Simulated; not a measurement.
## ZnS: gap against volume, fitted and tested on a withheld row

The database entry behind the starting cell differs from later determinations by our own check (about 0.1 % short), so it need not match the best structure at ambient conditions.

System: ZnS, 1 Zn and 1 S in the cell, space group F-43m. From the study “ZnS: band edges against volume”.

Method: DFT r2SCAN, scalar-relativistic, plane waves, PAW; PAW set soft_1. Settings shared by all rows: cutoff 500 eV, 6×6×6 k-mesh, Gaussian occupations, smearing width 0.01 eV, PAW set soft 1. A parabola through the 5 volumes nearest rest with the conduction minimum at Γ gives dE_g/dlnV = -4.60 eV at V/V0 = 1, and the pressures give a bulk modulus of 78 GPa there, so the gap moves by 59 meV/GPa. Semilocal functionals usually give gaps that are too small, and light masses that are too light along with them. Without spin–orbit coupling the valence top is threefold; the coupling would split off one band and change the heavy-hole masses.

Each row is one run; the cell is scaled evenly and the fractional positions agree within 0.0002.

Results; the value marked ? is withheld (times on 4 threads of Arm Neoverse V2, shared host):

```
volume (Å³/atom)  gap (eV)   time
          17.232    3.2999    3 s
           17.82    3.1383  2.2 s
          18.407    2.9838  2.3 s
          18.799    2.8847  2.3 s
          19.191         ?  2.3 s
          19.582    2.6952  2.3 s
          19.974    2.6046  2.3 s
          20.366    2.5166  2.4 s
          20.757    2.4312  2.5 s
```

**Question.** Choose a law, fit it, and give the withheld gap (volume = 19.191 Å³/atom).

**Law.** While the same band edges bound the gap, it moves smoothly with the deformation; a parabola in u = ln(V/19.191) holds the slope and its change. In symbols, E_g = c0 + c1 u + c2 u², with gap in eV.

**Fit.** Least squares on 8 rows gives c0 = 2.7885, c1 = -4.6383 and c2 = 1.04768.

```
volume (Å³/atom)          u  computed      fit  computed − fit
          17.232   -0.10767    3.2999  3.30007        -0.00017
           17.82   -0.07412    3.1383  3.13805         0.00025
          18.407   -0.04171    2.9838  2.98379         0.00001
          18.799  -0.020638    2.8847  2.88467         0.00003
          19.582   0.020169    2.6952  2.69537        -0.00017
          19.974    0.03999    2.6046  2.60469        -0.00009
          20.366   0.059425    2.5166  2.51657         0.00003
          20.757   0.078442    2.4312  2.43111         0.00009
```

The slope at u = 0 is -4.64 eV per unit of ln V, the volume deformation potential of the gap.

**Prediction.** At volume = 19.191 Å³/atom, u = 0, so the law predicts 2.78850 eV. The computed value is 2.7885 eV, within one unit of its last digit of the prediction. The row lies between fitted rows, so this is an interpolation. The miss is of the size of the rounding of the printed values.

[Launcher and loader lines and one remark on files are left out of these logs.]

[Logs are printed without paths, hosts, clocks, repeated set-up lines and the standing remarks that a program may print on its own settings, such as how far it seeks lower states.]

[Hosts, paths, dates, database ids (printed as entryN), source tags and the programs' standing remarks are cut or masked in the printed files.]
